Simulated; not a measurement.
# The substitutional impurity Rb_Al in Al2O3 (R-3c) at charge 0, part 2 of 2

How does the lattice of Al2O3 (R-3c) respond to Rb_Al at charge 0, and which states lie at the filling edge? The model is a cell of 80 host atoms with 1 Al taken out and 1 Rb put in.

Plane-wave PAW DFT, PBEsol; relaxation and single points of a defect supercell.

So far: The structure; Relaxation, PBEsol.

### 3. Levels and charges at this geometry

Level of this step: plane-wave PAW DFT, PBEsol; single point of a neutral defect supercell on the structure relaxed with PBEsol; PAW set soft_1.

Defect states can disperse in a cell of this size, so the energy is taken again at a 2×2×2 shifted mesh, on the relaxed structure. This run also reports how far each state near the gap is spread, and the spin density at the nuclei.

The sampling is now a 2×2×2 shifted mesh.

Input file q0_M2.point/input.yaml:

```yaml
crystal:
  checkpoint: "../q0_M2.relax.run"
  host: checkpoint
basis:
  ecutwfc: 420
  xc_grid: 2
hamiltonian:
  xc: pbesol
  pseudopotentials: { kind: paw, paw: { folder: soft_1 }, xc_functional: pbe }
kpoints:
  mp_grid: { grid: [2, 2, 2], shift: [0.5, 0.5, 0.5] }
magnetization:
  spin_polarized: true
  initial_magnetization: 2
  spin_locking: { lock_magnetization: hard }
scf:
  occupations: { method: fermi_dirac, width: 0.01 }
  max_iter: 60
output:
  forces: true
  eigenvalues: true
  charged_corrections:
    epsilon: [3.29, 3.29, 3.26]
    static_epsilon: [9.66, 9.66, 11.75]
    defect_position: [0.426023, 0.426023, 0.426023]
  eigenstates: { localisation: true }
  populations: true
  efg: {}
  band_densities: [{ bands: [v1, v1] }, { bands: [c1, c1] }]
  write_density: true
  write_potential: true
  volumetric_format: npy
  elf: true
checkpoint:
  read: "../q0_M2.relax.run"
  write: "../q0_M2.point.run"
  compress: false
  write_wavefunctions: false
  write_every: 100000
```

Command:

```sh
$ dft run input.yaml --threads 4 --pin off --max-ram 7536MiB --backend cpu --events-out ev --progress --plain --runs-dir out
```

Numbers of over 12 decimals in the logs are rounded to 6 here.

What it wrote:

```text
[...]
crystal.checkpoint: the structure is that of <dir>, a `relax` run, at its step 9: its result, under pbesol at a charge of 0 e; 80 atoms read, 0 with a starting moment; crystal.structure_sha256 for this input is
Rb: output.efg is read without spin–orbit coupling, which moves field gradients at and beside such atoms by some per cent and up to a factor of two; PAW files take it under magnetization.noncollinear and magnetization.spin_orbit
[...]
Crystal: 80 atoms, lattice volume = 684.717 Å³
Basis set: ecut = 420 eV, 13355 PW (Γ), exchange–correlation on 144×144×144 points (8 copies of the dense FFT grid, shifted against one another)
Bands: 276, of which v1, the nominal top of the filled ones, is band 195 counted from 1 (194 counted from 0)
Symmetry: 1 space group operations
[...]
k-points: 4 of 8 (time reversal used)
[...]
Stability of the state it starts from, as read at its close in the collinear treatment: not read negative (Ritz values of 1 − χ₀K, real part plus size of imaginary part, from 1.1 to 1.7, by its mixing steps under no symmetry); [...]
Starting moments: Σ|m| = 2 μB on 80 of 80 sites; this step starts from the density that it was given
[...]
iter 1 solved again at ethr=5.76e-6 eV; its pass at ethr=3.10e-3 eV (dr2=2.25e-2 eV) is discarded
[...]
SCF iter   9: F=-46511.257809 eV  HF=-46511.257809 eV  |F-HF|=1.75e-10  |Δ(HF+E_count)|=   1.92e-8  Δρ=6.04e-7 (↑6.04e-7 ↓5.38e-7)  dr2=6.16e-9  dr2_m=3.30e-10  M=2.000 μB ∫|m|=2.124 μB  ethr=1.23e-11  ⟨swp⟩=7.0  Hψ=11208  notcnv=0
SCF 1 converged in 9 iterations: F = -46511.257809 eV  dr2 = 6.16e-9
[...]
SCF converged after 9 iterations
[...]
Magnetization: 2.0000 μB (196.0000 up, 194.0000 down)
Absolute magnetization: 2.1249 μB (∫|ρ↑−ρ↓|, with the PAW one-centre terms)
[...]
Per-site moments (μB) at R_I (Å): [(-0.000442048, 0.784293), (0.166997, 0.901269), (1.1782449034810621e-5, 0.766472), [... 77 left out ...]
Free energy (F): -46511.257809 eV
[...]
Internal energy: -46511.257809 eV  (E = F + TS)
E sigma→0 (E₀):  -46511.257809 eV
Entropy (-TS):   -0.000000 eV (-0.000 meV/atom)
Fermi energy:    8.399494 (↑ 11.166965, ↓ 8.399453) eV
[...]
--- Forces (eV/Å), atoms counted from 1 ---
  atom   1  Al     0.00010527     0.00082935    -0.00657836
  atom   2  Rb     0.00236734    -0.00129088    -0.03413012
  [... 15 atoms left out ...]
  atom  18  O     -0.02940588     0.02094075    -0.01024711
  [... 1 atom left out ...]
  atom  20  O      0.11056360     0.12106734    -0.00399548
  [... 4 atoms left out ...]
  atom  25  O      0.03267084     0.01387309    -0.00918658
  atom  26  O      0.04957943    -0.15536454    -0.00348690
  [... 6 atoms left out ...]
  atom  33  Al    -0.06145512    -0.04934563     0.04953059
  [... 13 atoms left out ...]
  atom  47  O     -0.00170000    -0.03581499    -0.00955545
  [... 1 atom left out ...]
  atom  49  O     -0.15957058     0.03439533    -0.00403131
  [... 3 atoms left out ...]
  atom  53  Al     0.07217881    -0.02792584     0.04882362
  [... 27 atoms left out ...]
  max |Σ_I F_I| component: 4.89e-6 eV/Å
--- PAW observables at the nuclei: V_zz in 10²¹ V/m², potentials from the cell's mean, atoms counted from 1 ---
  atom   1  Al V_zz =    +0.367937   η = 0.0031   by run symmetry: allowed
            electrostatic potential = -1232.147112 V   contact ρ = 10081.459997 e/Å³   contact ρ_s (e/Å³): all electrons -0.020725, valence -0.021076
  atom   2  Rb V_zz =   -15.353035   η = 0.0003   by run symmetry: allowed
[...]
atom  18  O  V_zz =    -4.303486   η = 0.7618   by run symmetry: allowed
[...]
atom  20  O  V_zz =    +4.538343   η = 0.8436   by run symmetry: allowed
[...]
atom  25  O  V_zz =    -4.303195   η = 0.7615   by run symmetry: allowed
[...]
atom  26  O  V_zz =    +4.539717   η = 0.8432   by run symmetry: allowed
[...]
atom  33  Al V_zz =    +1.017302   η = 0.3876   by run symmetry: allowed
[...]
atom  47  O  V_zz =    -4.304222   η = 0.7613   by run symmetry: allowed
[...]
atom  49  O  V_zz =    +4.531684   η = 0.8445   by run symmetry: allowed
[...]
atom  53  Al V_zz =    +1.017416   η = 0.3869   by run symmetry: allowed
[...]
--- Band table (eV; the first three rows and the last of 8) ---
[...]
[... further k-points left out ...]
--- Löwdin populations: 80 sites ---
  site symbol       q [e]    m [muB]
     0     Al      1.7809    -0.0023
     1     Rb      7.7647     0.1860
  [... 15 atoms left out ...]
    17      O      6.8099     0.0517
  [... 1 atom left out ...]
    19      O      6.6905     0.3794
  [... 4 atoms left out ...]
    24      O      6.8100     0.0517
    25      O      6.6905     0.3794
  [... 6 atoms left out ...]
    32     Al      1.7664    -0.0072
  [... 13 atoms left out ...]
    46      O      6.8099     0.0517
  [... 1 atom left out ...]
    48      O      6.6906     0.3792
  [... 3 atoms left out ...]
    52     Al      1.7664    -0.0072
  [... 27 atoms left out ...]
  spilling = 0.008001 (of n_electrons = 390.000000)
--- Band densities, each state counted as filled ---
  window                                       electrons  max residual (eV)  cut levels
  bands: [v1, v1]                    1.000000 + 1.000000             7.3e-5           0
  bands: [c1, c1]                    1.000000 + 1.000000             6.7e-5           0
```

Elapsed: 2.2 min, on 4 threads of Arm Neoverse V2, shared host; peak memory 4 GiB.

The column dr2 measures how far the density is from self-consistency, as an energy; F and HF (Harris–Foulkes) agree once it is small.

Under PBEsol at a 2×2×2 shifted mesh the largest force component on this structure is 0.17 eV/Å, so it isn't at rest in these settings.

From eigenstates.tsv, first k-point; energies on the run's zero. The participation number counts the atoms that a state is spread over, of 80; bands count from 0.

| spin | band | energy (eV) | occupation | participation | largest share on | share |
| --- | --- | --- | --- | --- | --- | --- |
| down | 188 | 7.566 | 1.00 | 47.8 | O10 | 0.03 |
| down | 189 | 7.584 | 1.00 | 34.2 | O10 | 0.06 |
| down | 190 | 7.708 | 1.00 | 13.7 | O26 | 0.14 |
| down | 191 | 7.846 | 1.00 | 12.1 | O25 | 0.16 |
| down | 192 | 7.915 | 1.00 | 11.0 | O18 | 0.17 |
| down | 193 | 8.022 | 1.00 | 9.9 | O18 | 0.17 |
| down | 194 | 8.847 | 0.00 | 8.9 | O49 | 0.17 |
| down | 195 | 8.860 | 0.00 | 9.1 | O26 | 0.17 |
| down | 196 | 14.159 | 0.00 | 77.1 | O38 | 0.02 |
| down | 197 | 15.618 | 0.00 | 77.1 | O16 | 0.02 |
| down | 198 | 16.491 | 0.00 | 59.0 | Rb2 | 0.03 |
| up | 190 | 7.539 | 1.00 | 40.9 | O10 | 0.04 |
| up | 191 | 7.714 | 1.00 | 27.9 | O25 | 0.08 |
| up | 192 | 7.758 | 1.00 | 20.3 | O18 | 0.10 |
| up | 193 | 7.907 | 1.00 | 9.0 | O18 | 0.19 |
| up | 194 | 8.179 | 1.00 | 14.7 | O49 | 0.10 |
| up | 195 | 8.191 | 1.00 | 14.4 | O26 | 0.11 |
| up | 196 | 14.140 | 0.00 | 77.2 | O38 | 0.02 |
| up | 197 | 15.600 | 0.00 | 77.2 | O16 | 0.02 |
| up | 198 | 16.477 | 0.00 | 58.8 | Rb2 | 0.03 |
| up | 199 | 16.654 | 0.00 | 47.8 | Rb2 | 0.05 |
| up | 200 | 16.657 | 0.00 | 49.6 | Rb2 | 0.06 |

Under PBEsol at the first k-point of a 2×2×2 shifted mesh, the highest filled state is spin up, spread over 14 of 80 atoms, and the lowest empty one, 0.66 eV above it, is spin down, spread over 9 of 80 atoms.

Löwdin populations of the atoms near the centre, and their excess over far atoms of the same element, which can also hold differences between inequivalent host sites (the log counts sites from 0):

| atom | distance from the centre (Å) | electrons | excess |
| --- | --- | --- | --- |
| Rb2 | 0.59 | 7.765 | - |
| O18 | 2.11 | 6.810 | 0.036 |
| O47 | 2.11 | 6.810 | 0.036 |
| O25 | 2.12 | 6.810 | 0.036 |
| O49 | 2.33 | 6.691 | -0.083 |
| O20 | 2.33 | 6.691 | -0.083 |
| O26 | 2.34 | 6.690 | -0.083 |
| Al1 | 2.52 | 1.781 | 0.039 |

The largest moments in the atoms' spheres: O26 0.32, O20 0.32, O49 0.32, Rb2 0.17, O79 0.13, O76 0.13 μB.

Isotropic hyperfine couplings from the contact spin densities (Fermi contact term with core polarisation, no dipolar part), the largest:

| atom | isotope | distance from the centre (Å) | contact spin density (e/Å³) | A (MHz) |
| --- | --- | --- | --- | --- |
| Rb2 | 85Rb | 0.59 | -0.295 | -9.5 |
| O76 | 17O | 4.26 | 0.196 | -8.8 |
| O79 | 17O | 4.27 | 0.196 | -8.8 |
| O80 | 17O | 4.26 | 0.196 | -8.8 |
| O26 | 17O | 2.34 | 0.175 | -7.9 |
| O20 | 17O | 2.33 | 0.175 | -7.9 |
| O49 | 17O | 2.33 | 0.175 | -7.8 |
| Al64 | 27Al | 3.57 | -0.0653 | -5.6 |
| Al34 | 27Al | 3.57 | -0.0653 | -5.6 |
| Al54 | 27Al | 3.56 | -0.0653 | -5.6 |

Spin density in the ac plane at fractional y = 0.426, through the centre, with atoms of Rb and O and Al within 0.45 Å of it.

Values in e/Å³, 13 rows by 16 columns, each cell a mean:
```
0.00 0.00 0.00 0.00 0.00 0.00 0.00 0.00 0.00 0.00 0.00 0.00 0.00 0.00 0.00 0.00
0.00 0.00 0.00 0.00 0.00 0.00 0.00 0.00 0.00 0.00 0.00 0.00 0.00 0.00 0.00 0.00
0.00 0.00 0.02 0.02 0.00 0.00 0.00 0.00 0.00 0.00 0.00 0.00 0.00 0.00 0.00 0.00
0.00 0.00 0.02 0.08 0.03 0.00 0.00 0.00 0.00 0.00 0.00 0.00 0.00 0.00 0.00 0.00
0.00 0.00 0.00 0.01 0.16 0.05 0.00 0.00 0.00 0.00 0.00 0.00 0.00 0.00 0.00 0.00
0.00 0.00 0.00 0.00 0.01 0.01 0.02 0.01 0.00 0.00 0.00 0.00 0.00 0.00 0.00 0.00
0.00 0.00 0.00 0.00 0.00 0.00 0.05 0.05 0.01 0.00 0.00 0.00 0.00 0.00 0.00 0.00
0.00 0.00 0.00 0.00 0.00 0.00 0.00 0.03 0.08 0.01 0.00 0.00 0.00 0.00 0.00 0.00
0.00 0.00 0.00 0.00 0.00 0.00 0.00 0.00 0.03 0.02 0.00 0.00 0.00 0.00 0.00 0.00
0.00 0.00 0.00 0.00 0.00 0.00 0.00 0.01 0.01 0.00 0.00 0.00 0.00 0.00 0.00 0.00
0.00 0.00 0.00 0.00 0.00 0.00 0.00 0.01 0.02 0.00 0.00 0.00 0.00 0.00 0.00 0.00
0.00 0.00 0.00 0.00 0.00 0.00 0.00 0.00 0.01 0.00 0.00 0.00 0.00 0.00 0.00 0.00
0.00 0.00 0.00 0.00 0.00 0.00 0.00 0.00 0.00 0.00 0.00 0.00 0.00 0.00 0.00 0.00
```
Columns run along a (10.3 Å), rows up along c (10.3 Å). Atoms in or near the plane, at fractional coordinates: Rb at (0.45, 0.45), O at (0.03, 0.22), O at (0.28, 0.13), Al at (0.42, 0.93), O at (0.02, 0.72), O at (0.22, 0.68), Al at (0.93, 0.43), O at (0.53, 0.20), O at (0.77, 0.13), Al at (0.92, 0.93), O at (0.52, 0.72), O at (0.78, 0.62).

Electrostatic potential energy in the ac plane at fractional y = 0.426, through the centre, with atoms of Rb and O and Al within 0.45 Å of it. With pseudopotentials it is smooth inside the atoms' cores, unlike the true potential.

Values in eV, 13 rows by 16 columns, each cell a mean:
```
  7  13  13  11   9  -2   8   2   6  13  13  11   9  -2   8   2
 -2  11  11   7   5   6   0   1  -2  11  11   7   5   6   0   2
  5  11  11   5  -3   2   9   4   6  11  12   6  -4   2   8   2
-15   8  10 -16 -10   5   9 -11 -14   8  12   9  -3   2   9 -10
 -4   4   9   4  -9   7  11   9  -7   2   9   8 -20 -11  11  11
 13  12  10  11  11   5  -3   4  11  11  10  10   6  -4   8  12
 11  14  13  12  12   4 -23 -24  -5  11  12  11   9  -3   0   1
  0  12  13   9   9  11  -4 -23 -23   5  11   9   8   3   4   8
 -1  10  12   5  -2   5  11   7   1   7  10   6   1   5   4  -2
 -2  11  13  10   0  -2   8   3   5  12  12   9   0  -1   7  -4
-20   1  11   7 -16   0  10  -1 -22   1  12   6 -16  -1   9   2
 11   9   9  10  -5 -12  11  14   7   6   9  10  -6 -12  11  13
 13  13  12  11   9   0   0   8  13  13  12  11   9   0   1   8
```
Columns run along a (10.3 Å; values clipped at the 3rd and 97th percentile), rows up along c (10.3 Å). Atoms in or near the plane, at fractional coordinates: Rb at (0.45, 0.45), O at (0.03, 0.22), O at (0.28, 0.13), Al at (0.42, 0.93), O at (0.02, 0.72), O at (0.22, 0.68), Al at (0.93, 0.43), O at (0.53, 0.20), O at (0.77, 0.13), Al at (0.92, 0.93), O at (0.52, 0.72), O at (0.78, 0.62).

Valence density in the ac plane at fractional y = 0.426, through the centre, with atoms of Rb and O and Al within 0.45 Å of it. It is the smooth field of the valence electrons, not physical close to the nuclei.

Ten even steps from '0' (0.0 e/Å³) to '9' (4.2 e/Å³), each cell a mean:
```
00000000000000000000000000000
00000011100000000000011000000
00000001100000000000011100000
00000000000000000000001100000
00000000000001000000000000011
21000232000012310000000000123
84100377300014862000022100026
76200158510002684100136520013
12200013310000133100027951000
00000000010000000000002552000
00000000001221000000000121000
00000000002344200000000000000
00000000001343420000000000000
00000011000134441000111000000
00000011100013432000011100000
00000000000000111000001100000
00000000000000000000000000011
31000000000012210000000000023
85100012210013752000122100026
76300025741002695100137620002
12210014882000244200027951000
00000001353100001100002442000
00000000011100000000000111000
00000000000000000000000000000
```
Columns run along a (10.3 Å), rows up along c (10.3 Å). Atoms in or near the plane, at fractional coordinates: Rb at (0.45, 0.45), O at (0.03, 0.22), O at (0.28, 0.13), Al at (0.42, 0.93), O at (0.02, 0.72), O at (0.22, 0.68), Al at (0.93, 0.43), O at (0.53, 0.20), O at (0.77, 0.13), Al at (0.92, 0.93), O at (0.52, 0.72), O at (0.78, 0.62).

From the caveats of place-levels on the PBEsol run of this state at a 2×2×2 shifted mesh, each cut to its opening words:

- charge 0 (2 μB): its alignment with the host at atomic sites is doubtful: the mean over the far sites moves by -0.0982 eV from their farther parts to their nearer, more than [...]
- charge 0 (2 μB): its displacements don't fall off away from the defect: farther atoms stand 0.023 Å off the host's places

### 4. Outcome

| Property | Result |
| --- | --- |
| charge | 0 |
| total moment | 2.00 μB, locked in the input |
| energy gained in the first finished relaxation of this state as set up | 11.28 eV, from the randomly displaced start |
| largest displacement from the ideal sites | 0.58 Å |
| neighbours of Rb2 | O 2.18, O 2.18, O 2.19, O 2.55, O 2.55, O 2.55 Å |
| move of Rb2 off its site | 0.58 Å |
| highest filled state at the first k-point | spin up, spread over 14 of 80 atoms |
| lowest empty state at the first k-point | 0.66 eV above it, spin down, spread over 9 of 80 atoms |
| largest moment in an atom's sphere | 0.32 μB on O26; 2 others come within a tenth of that |

At charge 0 the cell relaxes by 11.28 eV from its start (a figure that depends in part on that start) in its first finished relaxation; after the last one (PBEsol) atoms stand up to 0.58 Å from the ideal sites; at the first k-point the highest filled state is spread over 14 of 80 atoms and the lowest empty one lies 0.66 eV above it. place-levels (PBEsol) holds charge 0 at 2 μB (lowest) and 0 μB (0.22 eV over the lowest), and puts (+1/0) at 0.37 eV and (0/−1) at 1.29 eV above the valence top, with a gap of 6.04 eV. The energy fell by 11.279 eV from the randomly displaced start; against the sites as typed, Rb2 ends farthest off, by 0.58 Å, once the mean shift is taken out. Limits: PBEsol makes the gap too small and tends to spread out bound carriers; force components of up to 0.17 eV/Å remain in a run at the final settings.

[Logs are printed without paths, hosts, clocks, repeated set-up lines and the standing remarks that a program may print on its own settings, such as how far it seeks lower states.]

[Hosts, paths, dates, database ids (printed as entryN), source tags and the programs' standing remarks are cut or masked in the printed files.]

[A defect's name tells the site on which it was built; relaxed atoms can leave that site.]

[For some hosts the program warned that the k-mesh of the response run may be too coarse for force constants and the static dielectric constant; such warnings are not shown here.]
